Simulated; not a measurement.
# BaThO3 (Pm-3m): band gap by G0W0 on LDA

Wanted: the gap of BaThO3 (Pm-3m) with a many-body correction, and the time that it takes.

Calculated with an electronic-structure code; LDA, then G0W0 on it, plane waves, PAW.

The database entry behind the starting cell is an old determination (1934), so it need not match the best structure at ambient conditions.

## (1) The structure

The structure is cubic, space group Pm-3m (No. 221). Conventional cell: a = 4.480 Å, b = 4.480 Å, c = 4.480 Å, α = 90.00°, β = 90.00°, γ = 90.00°. Ba has 12 O at 3.17 Å nearest. Nearest to Th lie 6 O at 2.24 Å. O has 2 Th at 2.24 Å and 4 Ba at 3.17 Å nearest. Farther neighbours and most contacts between anions are not listed.

The cell and positions come from the Crystallography Open Database and are kept as given unless a step says otherwise. Spin-orbit coupling is left out unless a step names it. The default PAW set here is soft_2. Its files were made with PBE.

## (2) The LDA band structure

Levels along a band path and on the mesh show where this functional puts the band edges.

This step: DFT, LDA, plane waves, PAW.

Input file input.yaml:

```yaml
crystal:
  lattice:
    - [4.48, 0.0, 0.0]
    - [0.0, 4.48, 0.0]
    - [0.0, 0.0, 4.48]
  atoms:
    - { symbol: Ba, position: [0.0, 0.0, 0.0] }
    - { symbol: Th, position: [0.5, 0.5, 0.5] }
    - { symbol: O, position: [0.5, 0.5, 0.0] }
    - { symbol: O, position: [0.0, 0.5, 0.5] }
    - { symbol: O, position: [0.5, 0.0, 0.5] }
kpoints:
  mp_grid: { grid: [6, 6, 6] }
  band_path:
    path:
      - [[0.0, 0.0, 0.0], [0.0, 0.5, 0.0], [0.5, 0.5, 0.0], [0.0, 0.0, 0.0], [0.5, 0.5, 0.5], [0.0, 0.5, 0.0]]
      - [[0.5, 0.5, 0.5], [0.5, 0.5, 0.0]]
    npoints: 10
hamiltonian:
  xc: lda
scf:
  occupations: { method: fermi_dirac, width: 0.02 }
  n_extra_bands: 5
output:
  eigenvalues: true
```

Started as:

```
dft run input.yaml --threads 16 --pin off --max-ram 82944MiB --backend cuda --events-out ev --progress --plain --runs-dir out --devices 1 --max-vram 78GiB
```

Numbers of over 12 decimals in the logs are rounded to 6 here.

Output:

```text
scf.n_extra_bands = 5 over 20 filled bands (N_el = 40.0): the run solves 25 bands
GPUs: using 1 of 1 available (devices: 1).
Engine: dft, aarch64-unknown-linux-gnu
Pseudopotentials: kind: paw
Pseudopotential: Ba, paw, valence charge 10, recommended cutoff 420 eV (normal), Ba.paw
Pseudopotential: Th, paw, valence charge 12, recommended cutoff 420 eV (normal), Th.paw
Pseudopotential: O, paw, valence charge 6, recommended cutoff 420 eV (normal), O.paw
Functional definition: SPW92
  exchange = slater_x
  correlation = pw_c
device memory: the entry about to start is reckoned to put 1.1 GiB on a device that reports 132.7 GiB free (of which the cap on the GPU budget leaves the run 78.0 GiB)
GPU FFT provider: cuFFT
GPU libraries: cuBLAS 13.8.1, cuFFT 12.4.0, cuSOLVER 12.3.2
GPU matrix products: emulated (plane waves: as basis.precision tells), large ones in fixed point in workspaces of 1.00 GiB
Crystal: 5 atoms, lattice volume = 89.915 Å³
Basis set: ecut = 420 eV, 1791 PW (Γ)
Bands: 25, of which v1, the nominal top of the filled ones, is band 20 counted from 1 (19 counted from 0)
Symmetry: 48 space group operations
Space group: Pm-3m (ITA 221), of the structure as read, at distance tolerance 4.5e-5 Å
k-points: 20 of 216
Non-local potential: Ba, projectors of the file, l = 0: 3, l = 1: 2, l = 2: 2, l = 3: 2
Non-local potential: Th, projectors of the file, l = 0: 3, l = 1: 2, l = 2: 2, l = 3: 3
Non-local potential: O, projectors of the file, l = 0: 2, l = 1: 2, l = 2: 1
PAW form: soft (Blöchl's): semilocal exchange-correlation on the pseudo side does not see the compensation charge
PAW frozen core: Ba, regenerated for the run's functional, and the local potential with it (the file was generated under x = pbe(κ = 0.804, μ = 0.219515), c = pbe(β = 0.066725))
PAW frozen core: Th, regenerated for the run's functional, and the local potential with it (the file was generated under x = pbe(κ = 0.804, μ = 0.219515), c = pbe(β = 0.066725))
PAW frozen core: O, regenerated for the run's functional, and the local potential with it (the file was generated under x = pbe(κ = 0.804, μ = 0.219515), c = pbe(β = 0.066725))
PAW one-centre angular grid: Ba, 194 points (default); XC on 64 Gauss nodes
PAW one-centre angular grid: Th, 590 points (default); XC on 64 Gauss nodes
PAW one-centre angular grid: O, 110 points (default); XC on 64 Gauss nodes
Initial density: superposition of atomic densities (neutral atoms: chi_scale 0, normalization atom), corrected by the library's trained network
Initial wavefunctions: pseudopotential atomic-orbital guess
GPU buffer pool allocated for 27000 grid points (all kernels)
GPU transforms: local potential and band sums: pruned to the plane-wave sphere, on 30×30×30
Functional: x = slater, c = lda
SCF iter   1: F=—  HF=-20326.740972 eV  |F-HF|=—  |Δ(HF+E_count)|=         —  Δρ=1.63e-2  dr2=2.41e-1  ethr=1.77e-3  ⟨swp⟩=7.7  Hψ=2820  notcnv=0
preconditioner: auto → Resta (q_TF=auto, 2.384 Å⁻¹)  ε∞=4.4  [insulator: Δε(μ)=2.621 eV  Ē_g=12.732 eV  σ=0.020 eV  W_gap=1.00  n_scr=18 (ndim 8)  ℏωp=23.5 eV  f_vac=0.001  D(μ)=0.00/eV (n_scr^D=0)  ε∞_Penn≈4.4]
SCF iter   2: F=—  HF=-20326.694138 eV  |F-HF|=—  |Δ(HF+E_count)|=   4.68e-2  Δρ=7.05e-3  dr2=2.62e-2  ethr=6.03e-4  ⟨swp⟩=2.8  Hψ=1027  notcnv=0  defer=19
SCF iter   3: F=—  HF=-20326.687824 eV  |F-HF|=—  |Δ(HF+E_count)|=   6.31e-3  Δρ=1.87e-3  dr2=2.33e-3  ethr=6.55e-5  ⟨swp⟩=2.4  Hψ=819  notcnv=0  defer=20
SCF iter   4: F=—  HF=-20326.687023 eV  |F-HF|=—  |Δ(HF+E_count)|=   8.01e-4  Δρ=1.80e-4  dr2=3.37e-5  ethr=5.81e-6  ⟨swp⟩=2.8  Hψ=764  notcnv=0  defer=20
SCF iter   5: F=—  HF=-20326.686980 eV  |F-HF|=—  |Δ(HF+E_count)|=   4.34e-5  Δρ=2.75e-5  dr2=1.08e-6  ethr=8.43e-8  ⟨swp⟩=2.3  Hψ=817  notcnv=0  defer=20
SCF iter   6: F=-20326.686980 eV  HF=-20326.686980 eV  |F-HF|=2.07e-8  |Δ(HF+E_count)|=   5.98e-8  Δρ=8.91e-6  dr2=8.95e-8  ethr=2.50e-10  ⟨swp⟩=8.6  Hψ=2021  notcnv=0
SCF 1 converged in 6 iterations: F = -20326.686980 eV  dr2 = 8.95e-8
  greatest PAW one-centre occupation: 0.982 electrons in one spin orbital (limit 2), on the Th atom at site 1 (counted from 0), in its partial waves of l = 0
device memory: the entry about to start is reckoned to put 1.8 GiB on a device that reports 132.7 GiB free (of which the cap on the GPU budget leaves the run 78.0 GiB)
NSCF: frozen V_eff on 62 k-points, pencils in batches of 32, up to order 112
SCF converged after 6 iterations
Free energy (F): -20326.686980 eV
Harris-Foulkes:  -20326.686980 eV  (|F-HF|=2.07e-8)
Internal energy: -20326.686980 eV  (E = F + TS)
E sigma→0 (E₀):  -20326.686980 eV
Fermi energy:    11.390087 eV
--- Per-component energies (eV) ---
  E_band       = -27.802888
  E_kinetic    = 926.839116
  E_local      = -1755.628796  (includes V_loc(G=0)·N_el)
  E_nonlocal   = 373.140507
  E_hartree    = 613.004563
  E_xc         = -775.198965
  E_vxc        = -600.035914  (∫ρ·V_xc dr)
  E_paw        = -17189.456251  (= ΣΔE_a)
  E_vpaw       = -198.133180  (= ΣTr[D̂ρ^β])
  E_aug_tail   = 0.007449  (compensation charges beyond the density's cutoff)
  E_ewald      = -2520.208761
  E_core_change = 0.814159  (= ΣΔE_core)
  E_smearing   = -0.000000  (= −TS)
  E_closure    = 0.000000  (closes the sum)
  Σ components = -20326.686980   (vs F -20326.686980, Δ=0.00e0)
--- Band table (eV; the first three rows and the last of 20) ---
  k-point 0: bands = [... 16 lower, 7.8000, 9.9424, 9.9424, 9.9424, 12.8267, 12.8267, 12.9323, 13.3182, ... 1 higher]
  k-point 1: bands = [... 16 lower, 7.7266, 9.2002, 9.8778, 9.8778, 13.1535, 13.1725, 13.4433, 13.5042, ... 1 higher]
  k-point 2: bands = [... 16 lower, 7.5541, 7.8621, 9.7703, 9.7703, 13.7966, 13.8492, 13.8980, 14.7482, ... 1 higher]
  k-point 19: bands = [... 16 lower, 6.9410, 8.7711, 8.7711, 8.7711, 13.7073, 13.7073, 13.7073, 14.7276, ... 1 higher]
```

It took 1.3 s on 1 × NVIDIA GB200 (shared by 2 runs) with 16 threads of Arm Neoverse V2, shared host; peak memory 1 GiB; 2.1 s of CPU time.

This step gave:

```
filled bands         : 20
gap                  : 2.884 eV
valence top at       : Γ
conduction bottom at : Γ
least direct gap     : 2.884 eV
```

Over mesh and path the gap is 2.884 eV, direct, at k = Γ.

Electronic bands along the path, in eV, zero at the top of the highest nominally filled band:

```
    point  band 17  band 18  band 19  band 20  band 21  band 22  band 23  band 24
        Γ    -2.14     0.00     0.00     0.00     2.88     2.88     2.99     3.38
  halfway    -2.30    -1.46    -0.12    -0.12     3.55     3.58     3.65     4.21
        X    -2.51    -2.50    -0.22    -0.22     4.24     4.30     4.36     4.60
  halfway    -2.37    -1.72    -1.52    -0.30     4.59     4.70     4.74     4.96
        M    -2.08    -2.08    -1.22    -0.36     4.31     5.05     5.42     5.42
  halfway    -2.01    -1.57    -1.36    -0.23     3.75     4.28     4.35     4.45
        Γ    -2.14     0.00     0.00     0.00     2.88     2.88     2.99     3.38
  halfway    -1.74    -1.55    -1.50    -1.50     4.04     4.04     4.21     5.22
        R    -3.00    -1.17    -1.17    -1.17     3.76     3.76     3.76     4.79
  halfway    -1.70    -1.69    -1.59    -1.56     4.27     4.55     4.71     5.07
        X    -2.51    -2.50    -0.22    -0.22     4.24     4.30     4.36     4.60
jump to R    -3.00    -1.17    -1.17    -1.17     3.76     3.76     3.76     4.79
  halfway    -1.85    -1.59    -1.59    -1.19     4.18     4.44     4.44     5.11
        M    -2.08    -2.08    -1.22    -0.36     4.31     5.05     5.42     5.42
```

## (3) The quasiparticle correction

G0W0 replaces the xc potential by a self-energy built once from the orbitals of the start. Levels are corrected in the window of bands that the input names, at points of the mesh.

This step: G0W0 on LDA, plane waves, PAW.

Input file input.yaml:

```yaml
crystal:
  lattice:
    - [4.48, 0.0, 0.0]
    - [0.0, 4.48, 0.0]
    - [0.0, 0.0, 4.48]
  atoms:
    - { symbol: Ba, position: [0.0, 0.0, 0.0] }
    - { symbol: Th, position: [0.5, 0.5, 0.5] }
    - { symbol: O, position: [0.5, 0.5, 0.0] }
    - { symbol: O, position: [0.0, 0.5, 0.5] }
    - { symbol: O, position: [0.5, 0.0, 0.5] }
kpoints:
  mp_grid: { grid: [6, 6, 6] }
hamiltonian:
  xc: lda
  pseudopotentials: { kind: paw, source: dft }
scf:
  occupations: { method: fixed }
gw:
  n_empty_bands: 2147
  ecut_chi: 480
  qp_bands: [v2, c2]
  qp_kpoints: band_edges
  screening: { model: contour_deformation }
```

Output:

```text
GPUs: using 1 of 1 available (devices: 1).
[...]
Crystal: 5 atoms, lattice volume = 89.915 Å³
Basis set: ecut = 930 eV, 5743 PW (Γ)
Bands: 25, of which v1, the nominal top of the filled ones, is band 20 counted from 1 (19 counted from 0)
Symmetry: 48 space group operations
[...]
k-points: 20 of 216
[...]
SCF iter   1: F=—  HF=-20384.679835 eV  |F-HF|=—  |Δ(HF+E_count)|=         —  Δρ=7.97e-2  dr2=5.52e0  ethr=3.10e-3  ⟨swp⟩=9.1  Hψ=5125  notcnv=0  defer=47
[...]
SCF iter   9: F=-20383.236063 eV  HF=-20383.236063 eV  |F-HF|=8.42e-9  |Δ(HF+E_count)|=   9.53e-8  Δρ=3.22e-6  dr2=1.29e-8  ethr=2.50e-10  ⟨swp⟩=14.8  Hψ=3802  notcnv=0
SCF 1 converged in 9 iterations: F = -20383.236063 eV  dr2 = 1.29e-8
[...]
NSCF: frozen V_eff on 20 k-points, pencils in batches of 32, up to order 100
[...]
SCF converged after 9 iterations
[...]
conduction bottom: of the k-points left out ik 18 came nearest to being solved in a further pass, in band 21 (counted from 1, as in the quasiparticle table): it holds the edge there only if its correction is more favourable than any solved in that band by at least 1.099 eV; those differ by 0.738 eV
    ik  band        ε_KS         Σx   Σc(E_QP)       V_xc       Z   E_QP_lin       E_QP  E_QP is
     0    19     10.0212   -26.8447     3.1697   -22.7007  0.7632     9.0362     9.0470  root
     0    20     10.0212   -26.8447     3.1697   -22.7007  0.7632     9.0362     9.0470  root
     0    21     12.8837    -5.6686    -4.2214   -10.6821  0.8347    13.6813    13.6758  root
     0    22     12.8837    -5.6686    -4.2214   -10.6821  0.8347    13.6813    13.6758  root
     1    19      9.9557   -26.7984     3.1722   -22.6671  0.7629     8.9861     8.9966  root
     1    20      9.9557   -26.7984     3.1722   -22.6671  0.7629     8.9861     8.9966  root
     1    21     13.2103    -6.0401    -4.2654   -11.1124  0.8315    14.0232    14.0173  root
     1    22     13.2300    -6.3976    -4.2335   -11.4385  0.8279    14.0434    14.0375  root
     2    19      9.8464   -26.7860     3.1878   -22.6666  0.7621     8.9048     8.9148  root
     2    20      9.8464   -26.7860     3.1878   -22.6666  0.7621     8.9048     8.9148  root
     2    21     13.8575    -7.6504    -4.8788   -13.5498  0.8212    14.8885    14.8780  root
     2    22     13.9067    -7.0608    -4.3641   -12.2637  0.8214    14.7523    14.7455  root
     3    19      9.8002   -26.8007     3.1976   -22.6843  0.7617     8.8715     8.8813  root
     3    20      9.8002   -26.8007     3.1976   -22.6843  0.7617     8.8715     8.8813  root
     3    21     14.2469    -9.0074    -5.5875   -16.1251  0.8074    15.8069    15.7770  root
     3    22     14.3026    -7.8522    -4.4385   -13.1480  0.8137    15.1674    15.1599  root
     4    19      9.2331   -26.2752     3.4196   -21.8238  0.7580     8.1876     8.2014  root
     4    20      9.8929   -26.7520     3.1731   -22.6357  0.7626     8.9396     8.9498  root
     4    21     13.3671    -6.2478    -4.3555   -11.4360  0.8293    14.2063    14.1998  root
     4    22     13.5849    -6.1933    -4.3466   -11.3819  0.8279    14.4338    14.4270  root
     5    19      9.0975   -26.2207     3.4642   -21.7285  0.7562     8.0554     8.0694  root
     5    20      9.7917   -26.7488     3.1878   -22.6456  0.7617     8.8666     8.8764  root
     5    21     13.9629    -7.1017    -4.4911   -12.4957  0.8201    14.8740    14.8657  root
     5    22     14.1770    -8.6092    -4.9750   -14.6837  0.8130    15.2894    15.2765  root
     6    19      9.0313   -26.2757     3.4876   -21.7748  0.7557     8.0042     8.0180  root
     6    20      9.7505   -26.7698     3.1978   -22.6688  0.7612     8.8377     8.8472  root
     6    21     14.4539    -8.0132    -4.5013   -13.4065  0.8088    15.3546    15.3460  root
     6    22     14.4696    -9.7116    -5.6553   -16.9231  0.8014    16.0576    16.0258  root
     7    19      8.6054   -24.5270     3.6487   -19.8187  0.7418     7.5299     7.5458  root
     7    20      9.7102   -26.7718     3.2036   -22.6784  0.7607     8.8110     8.8204  root
     7    21     14.1601    -7.2763    -4.6773   -12.9565  0.8207    15.1736    15.1630  root
     7    22     14.7598   -10.0577    -5.0150   -16.1887  0.8001    15.8901    15.8759  root
     8    19      8.6535   -24.4937     3.6733   -19.7661  0.7406     7.5835     7.5993  root
     8    20      9.6794   -26.8049     3.2142   -22.7110  0.7601     8.7905     8.7996  root
     8    21     14.5063    -8.2690    -4.6616   -13.9197  0.8145    15.5059    15.4954  root
     8    22     14.7757    -7.8379    -4.7196   -13.5450  0.8082    15.7748    15.7632  root
     9    19      8.7824   -24.6510     3.6912   -19.9025  0.7400     7.7095     7.7251  root
     9    20      9.6535   -26.8425     3.2249   -22.7468  0.7596     8.7738     8.7828  root
     9    21     14.3083    -7.9065    -4.4599   -13.2394  0.8179    15.1889    15.1812  root
     9    22     15.0564    -7.6236    -4.7394   -13.3055  0.8056    16.0102    15.9989  root
    10    19      9.1434   -26.2022     3.4782   -21.6613  0.7558     8.0658     8.0807  root
    10    20      9.2162   -26.2056     3.3813   -21.8264  0.7584     8.2053     8.2182  root
    10    21     13.5638    -6.3758    -4.4597   -11.7019  0.8286    14.4372    14.4301  root
    10    22     13.5638    -6.3758    -4.4597   -11.7019  0.8286    14.4372    14.4301  root
    15    19      8.7932   -24.6854     3.6904   -19.9394  0.7399     7.7221     7.7376  root
    15    20      8.9023   -26.4203     3.5369   -21.9165  0.7532     7.9224     7.9353  root
    15    21     14.3099    -8.0357    -4.4491   -13.3755  0.8180    15.2087    15.2007  root
    15    22     14.8423   -10.0760    -4.9669   -16.2310  0.8016    16.0467    16.0303  root
    19    19      8.8261   -24.7924     3.6882   -20.0538  0.7398     7.7606     7.7758  root
    19    20      8.8261   -24.7924     3.6882   -20.0538  0.7398     7.7606     7.7758  root
    19    21     13.7682    -8.0705    -4.7402   -13.9524  0.8232    14.9229    14.9099  root
    19    22     13.7682    -8.0705    -4.7402   -13.9524  0.8232    14.9229    14.9099  root
```

Wall time 5.3 min (1 × NVIDIA GB200 (shared by 2 runs) with 16 threads); peak memory 19 GiB; 23 min of CPU time.

Numbers from this step:

| Item | Value |
| --- | --- |
| bands summed | 2167 |
| RPA ε∞ on this mesh (eigenvalues) | 4.229, 4.229, 4.229 |
| plane waves in the screening matrix | 2109 |
| q-points in the mesh | 216 |
| G0W0 gap over the corrected points | 4.629 eV |
| k of the valence top | 0, 0, 0 |
| k of the conduction bottom | 0, 0, 0 |
| starting gap on the mesh | 2.862 eV |
| Z at the valence top | 0.7632 |
| Z at the conduction bottom | 0.8347 |
| least direct G0W0 gap over the corrected points | 4.629 eV |

Over 13 of 20 irreducible mesh points the G0W0 gap is 4.629 eV, direct, at k = Γ. The LDA gap of this run on the mesh is 2.862 eV. The two states that bound the G0W0 gap lie that far apart at the start, so the correction of the gap is 4.629 − 2.862 = +1.767 eV. The start of this run differs from the step before in files (soft_2 PAW and hard PAW) and plane-wave cutoff (420 eV and 930 eV).

Labels follow the order of the start: v1 is the top filled band, c1 the lowest empty one; levels that stay degenerate share a row, the window can cut a multiplet, doubted levels are not marked in this list, bands outside the window were not corrected, and the list may be a part of the corrected levels. Levels before and after the correction, in eV, zero at the valence-band top of each column:

```
           conduction bottom  valence top
Kohn-Sham               2.86         0.00
     G0W0               4.63         0.00
```

```
             level  occupation  energy (eV)
Kohn-Sham  Γ v2-v1           2        0.000
Kohn-Sham  Γ c1-c2           0        2.862
     G0W0  Γ v2-v1           2        0.000
     G0W0  Γ c1-c2           0        4.629
```

The parts of the quasiparticle energy for the two states that bound the G0W0 gap, in eV on the run's own scale (QP = start + Σx + Σc − Vxc, with Σc at the quasiparticle energy):

```
             edge  k  band   start       Σx      Σc      Vxc      Z      QP
      valence top  Γ    19  10.021  −26.845   3.170  −22.701  0.763   9.047
conduction bottom  Γ    21  12.884   −5.669  −4.221  −10.682  0.835  13.676
```

(Continued in part 2 of 2.)

[Paths, hosts, dates, memory and timing lines, banners, echoed tables and standing remarks are left out of the program output.]

[Logs are printed without paths, hosts, clocks, repeated set-up lines and the standing remarks that a program may print on its own settings, such as how far it seeks lower states.]

[Runs of the session that timed out or met a known fault of the program may be left out.]

[Cells called generated may have been cut or substituted from an entry of the Crystallography Open Database or the Materials Project.]

[Hosts, paths, dates, database ids (printed as entryN), source tags and the programs' standing remarks are cut or masked in the printed files.]

[Where an RPA ε∞ is given, it is that of the G0W0 mesh and is not shown converged in it. Names of k-points follow the symmetry that the program found, which can be lower than the space group named. Band edges on a path are those of the sampled points; other points can move an edge, and change direct to indirect where valleys lie close.]

[Hybrid gaps are those of their k-mesh and are not shown converged in it.]
